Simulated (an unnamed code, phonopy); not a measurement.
## LiH (Fm-3m): thermal expansion from first principles

The structure is cubic, space group Fm-3m (No. 225). The conventional cell has a = 3.909 Å, b = 3.909 Å, c = 3.909 Å, α = 90.00°, β = 90.00°, γ = 90.00°. Nearest to Li lie 6 H at 1.95 Å. Nearest to H lie 6 Li at 1.95 Å. Farther neighbours are not listed.

```xyz
2
Lattice="0.0000 1.9545 1.9545 1.9545 0.0000 1.9545 1.9545 1.9545 0.0000" Properties=species:S:1:pos:R:3 pbc="T T T"
Li    0.0000    0.0000    0.0000
H     1.9545    1.9545    1.9545
```

- method: DFT LDA, scalar-relativistic, plane waves, PAW
- program: the unnamed code and phonopy 4.10.0
- settings of one run: cutoff 487.2 eV, 14×14×14 k-mesh, fixed occupations, highest temperature 500 K, menu sort converge, 7×7×7 q-mesh
- cost: 8 runs, 29 min in all on 4 threads of Arm Neoverse V2, shared host (the runs of this entry)
- notes: The database entry behind the starting cell differs from later determinations by our own check (the deuteride, about 0.2 % short). The program’s warnings: thermal expansion settings.
- settings of these figures: LDA, 487.2 eV, k 14×14×14, q 7×7×7
- volume expansion coefficient at 298 K: 100.1 1e-6/K
- C_P at 298 K: 14.35 J/mol-atom/K
- entropy at 298 K: 9.776 J/mol-atom/K
- isothermal bulk modulus at 298 K: 33.44 GPa
- Grüneisen parameter at 298 K: 1.170
- volume at 298 K: 8.045 Å³/atom
- principal linear expansion coefficients at 298 K: 33.38, 33.38, 33.38 1e-6/K

Near room temperature LiH expands by 100 × 10⁻⁶/K in volume by LDA, with C_P = 14.3 J/(mol K) per mole of atoms and B_T = 33.4 GPa. C_P at room temperature is 58 % of the classical 3R an atom, so the stiffest modes are still partly frozen out.

[Logs are printed without paths, hosts, clocks, repeated set-up lines and the standing remarks that a program may print on its own settings, such as how far it seeks lower states.]

[Hosts, paths, dates, database ids (printed as entryN), source tags and the programs' standing remarks are cut or masked in the printed files.]

[A step with changed settings may run another functional than the one named; its input shows which.]
